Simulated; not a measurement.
## Collinear magnetic orders of EuSi2Rh2

Wanted: the moments of EuSi2Rh2 and the energy of each order that was tried.

Calculated with an electronic-structure code; PBEsol with U = 4.8 eV on Eu f; plane-wave spin-polarised DFT, collinear, default PAW files, self-consistent single point.

Most raw output is cut from this account.

In doubt: couplings from runs with rigid moments are approximate, which bears on exchange couplings and what follows from them.

## 1. The starting structure

The structure is tetragonal, space group I4/mmm (No. 139). The conventional cell has a = 4.097 Å, b = 4.097 Å, c = 10.237 Å, α = 90.00°, β = 90.00°, γ = 90.00°. Eu has 10 Si at 3.19 to 3.79 Å and 8 Rh at 3.28 Å nearest. Nearest to Si lie 4 Rh at 2.39 Å and 5 Si at 2.66 to 3.80 Å and 5 Eu at 3.19 to 3.79 Å. Nearest to Rh lie 4 Si at 2.39 Å and 4 Rh at 2.90 Å and 4 Eu at 3.28 Å. Farther neighbours are not listed.

## 2. Start 1: ferro +

The first start has every moment pointing the same way.

The input, input.yaml:

```yaml
crystal:
  lattice:
    - [-2.0487436857, 2.0487436857, 5.1187180252]
    - [2.0487436857, -2.0487436857, 5.1187180252]
    - [2.0487436857, 2.0487436857, -5.1187180252]
  atoms:
    - { symbol: Eu, position: [0.0, 0.0, 0.0], spin: 7.0 }
    - { symbol: Si, position: [0.62977701, 0.62977701, 0.0] }
    - { symbol: Si, position: [0.37022299, 0.37022299, 0.0] }
    - { symbol: Rh, position: [0.75, 0.25, 0.5] }
    - { symbol: Rh, position: [0.25, 0.75, 0.5] }
magnetization:
  spin_polarized: true
kpoints:
  mp_grid: { grid: [14, 14, 14] }
hamiltonian:
  xc: pbesol
  hubbard:
    sites: [{ species: Eu, l: f, u_eff: 4.8 }]
    projectors: ortho-atomic
scf:
  occupations: { method: fermi_dirac, width: 0.15 }
checkpoint:
  write: ground.run
  compress: false
  write_wavefunctions: false
  write_every: 100000
```

The run is started by

```console
$ dft run input.yaml --threads 4 --pin off --max-ram 8192MiB --backend cpu --events-out ev --progress --plain --runs-dir out
```

Elapsed: 53 s, on 4 threads of Intel Xeon Platinum 8559C (Emerald Rapids), shared host; peak memory 1.8 GiB.

Site moment by atom:

```
atom  site moment (μB)
 Eu1              6.84
 Si2              0.00
 Si3              0.00
 Rh4             -0.01
 Rh5             -0.01
```

The run ends ferromagnetic, with moments up to 6.84 μB.

## 3. Order 2, typed as antiferro q=(0,0,1/2) +−

Wavevectors q are in fractions of the reciprocal vectors of the first cell as typed.

Opposed moments come next; the k mesh has the same density, so that energies compare.

The cell is doubled to 10 atoms to hold this order.

input.yaml, the sections that differ from step 2:

```yaml
crystal:
  lattice:
    - [-2.0487436857, 2.0487436857, 5.1187180252]
    - [2.0487436857, -2.0487436857, 5.1187180252]
    - [4.0974873714, 4.0974873714, -10.2374360504]
  atoms:
    - { symbol: Eu, position: [0.0, 0.0, 0.0], spin: 7.0 }
    - { symbol: Eu, position: [0.0, 0.0, 0.5], spin: -7.0 }
    - { symbol: Si, position: [0.62977701, 0.62977701, 0.0] }
    - { symbol: Si, position: [0.62977701, 0.62977701, 0.5] }
    - { symbol: Si, position: [0.37022299, 0.37022299, 0.0] }
    - { symbol: Si, position: [0.37022299, 0.37022299, 0.5] }
    - { symbol: Rh, position: [0.75, 0.25, 0.25] }
    - { symbol: Rh, position: [0.75, 0.25, 0.75] }
    - { symbol: Rh, position: [0.25, 0.75, 0.25] }
    - { symbol: Rh, position: [0.25, 0.75, 0.75] }
kpoints:
  mp_grid: { grid: [14, 14, 7] }
# magnetization, hamiltonian, scf, checkpoint: as in step 2
```

Wall time 3.5 min (4 threads); peak memory 4.9 GiB.

Site moment by atom:

```
atom  site moment (μB)
 Eu1              6.83
 Eu2             -6.83
 Si3              0.00
 Si4              0.00
 Si5              0.00
 Si6              0.00
 Rh7              0.00
 Rh8              0.00
 Rh9              0.00
Rh10              0.00
```

The run ends antiferromagnetic, with moments up to 6.83 μB, 0.249 meV an atom above the first run in free energy.

## 4. Run 3 (antiferro q=(0,1/2,0) +−)

This order needs a doubled cell of 10 atoms.

This run holds the same structure in another cell (b 5.882 → 11.764 Å, c 11.764 → 5.882 Å).

input.yaml, the sections that differ from step 3:

```yaml
crystal:
  lattice:
    - [-2.0487436857, 2.0487436857, 5.1187180252]
    - [4.0974873714, -4.0974873714, 10.2374360504]
    - [2.0487436857, 2.0487436857, -5.1187180252]
  atoms:
    - { symbol: Eu, position: [0.0, 0.0, 0.0], spin: 7.0 }
    - { symbol: Eu, position: [0.0, 0.5, 0.0], spin: -7.0 }
    - { symbol: Si, position: [0.62977701, 0.314888505, 0.0] }
    - { symbol: Si, position: [0.62977701, 0.814888505, 0.0] }
    - { symbol: Si, position: [0.37022299, 0.185111495, 0.0] }
    - { symbol: Si, position: [0.37022299, 0.685111495, 0.0] }
    - { symbol: Rh, position: [0.75, 0.125, 0.5] }
    - { symbol: Rh, position: [0.75, 0.625, 0.5] }
    - { symbol: Rh, position: [0.25, 0.375, 0.5] }
    - { symbol: Rh, position: [0.25, 0.875, 0.5] }
kpoints:
  mp_grid: { grid: [14, 7, 14] }
# magnetization, hamiltonian, scf, checkpoint: as in step 3
```

The job ended after 5 min (4 threads; peak memory 6.7 GiB).

Residual by cycle:

cycle, log10 residual and a bar from the least value:
```
        1        1.7 ##############################
        2        0.9 ##########################
        3       -0.4 ####################
        4       -0.5 ###################
        5       -0.9 ##################
        6       -1.9 #############
        8       -2.2 ############
        9       -2.0 ############
       10       -2.9 ########
       11       -3.0 ########
       12       -3.8 ####
       13       -4.6
```

The run was cut off at its time limit.

After 13 cycles the residual stands at 2.3e-5.

## 5. Run 4 (antiferro q=(1/2,1/2,1/2) +−)

A self-consistent run from these starting moments shows which magnetic state they lead to.

The cell is doubled to 10 atoms to hold this order.

This run holds the same structure in another cell (a 5.882 → 11.764 Å, b 5.882 → 10.237 Å, c 11.764 → 4.097 Å, α 139.2 → 90.0°, β 139.2 → 69.6°, γ 59.0 → 29.5°).

input.yaml, the sections that differ from step 4:

```yaml
crystal:
  lattice:
    - [-4.0974873714, 4.0974873714, 10.2374360504]
    - [0.0, 0.0, 10.2374360504]
    - [0.0, 4.0974873714, 0.0]
  atoms:
    - { symbol: Eu, position: [0.0, 0.0, 0.0], spin: 7.0 }
    - { symbol: Eu, position: [0.5, 0.0, 0.0], spin: -7.0 }
    - { symbol: Si, position: [0.0, 0.62977701, 0.0] }
    - { symbol: Si, position: [0.5, 0.62977701, 0.0] }
    - { symbol: Si, position: [0.0, 0.37022299, 0.0] }
    - { symbol: Si, position: [0.5, 0.37022299, 0.0] }
    - { symbol: Rh, position: [0.0, 0.25, 0.5] }
    - { symbol: Rh, position: [0.5, 0.25, 0.5] }
    - { symbol: Rh, position: [0.5, 0.75, 0.5] }
    - { symbol: Rh, position: [0.0, 0.75, 0.5] }
kpoints:
  mp_grid: { grid: [7, 14, 14] }
# magnetization, hamiltonian, scf, checkpoint: as in step 4
```

It took 2.3 min on 4 threads; peak memory 3.4 GiB; 8.7 min of CPU time.

The run ends antiferromagnetic, with moments up to 6.83 μB, 0.237 meV an atom above the first run in free energy.

## 6. Ranking

Lowest of the starts tried; no proof of the ground state. Ranking, by row:

```
                 typed order        final state  order kept  energy over the lowest (meV an atom)  energy (meV a magnetic atom)  largest moment (μB)  net moment (μB a cell)  atoms
                     ferro +      ferromagnetic         yes                                     0                             0                6.838                   7.054      5
antiferro q=(1/2,1/2,1/2) +-  antiferromagnetic         yes                                 0.237                         1.186                6.829                       0     10
    antiferro q=(0,0,1/2) +-  antiferromagnetic         yes                                 0.249                         1.243                 6.83                       0     10
```

## 7. Check by the couplings

Couplings from a run on the lowest state (rigid moments), the nearest shells, then any above a tenth of the largest J:

```
 pair  distance (Å)  mean J (meV)  range within the shell (meV)
Eu–Eu          4.10         0.212                             0
Eu–Eu          5.79         0.415                             0
Eu–Eu          5.88        0.0883                             0
Eu–Eu          8.19       -0.0179                             0
Eu–Eu          8.26       -0.0520                             0
Eu–Eu          9.16       0.00883                             0
Eu–Eu         10.09      -0.00607                             0
Eu–Eu         10.24        0.0259                             0
```

With E = −Σ J e·e over ordered pairs, summed pair by pair out to 11.63 Å, the orders cost (meV a magnetic atom):

```
                 typed order  self-consistent  from the couplings
                     ferro +              0.0                 0.0
antiferro q=(1/2,1/2,1/2) +-              1.2                 0.2
    antiferro q=(0,0,1/2) +-              1.2                 2.0
```

## 8. What came out

| Item | Value |
| --- | --- |
| lowest state found | ferromagnetic (typed ferro +) |
| largest site moment in that state | 6.84 μB |
| net moment a cell in that state | 7.05 μB |
| next state | antiferromagnetic, 1.19 meV a magnetic atom higher |

Of the runs that finished, the ferromagnetic state from the start «ferro +» lies lowest, with moments up to 6.84 μB, 1.2 meV a magnetic atom below the next, an antiferromagnetic state. The two lowest states lie so close that the mesh, the functional or spin–orbit coupling could swap them. The moments on Eu change by no more than 1 % between the orders, so they keep their size. The couplings rank the orders as the self-consistent runs do; the largest miss is 0.968 meV, on an order at 1.19 meV. Not in the ranking, since the run did not finish: «antiferro q=(0,1/2,0) +−».

What this leaves open: Only free energies at a smearing of 0.15 eV are compared; with states at the Fermi level the differences shift at zero width. Only 3 distinct end states were reached, which is no proof of the ground state: further patterns and wavevectors are not in the ranking. The cell is a computed entry of a database, at its computed volume; whether it is the phase that this substance takes at low temperature was not checked, so the results belong to this structure alone. The 4f shell is half filled, so it carries no orbital moment to first order.

[Logs and program files are shortened in this print: banners, set-up blocks, solver, clock and traceback lines can be left out without a mark of their own.]

[Logs are printed without paths, hosts, clocks, repeated set-up lines and the standing remarks that a program may print on its own settings, such as how far it seeks lower states.]

[Hosts, paths, dates, database ids (printed as entryN), source tags and the programs' standing remarks are cut or masked in the printed files.]

[Where a cell is said to come from a database of computed structures, the database is the Materials Project.]
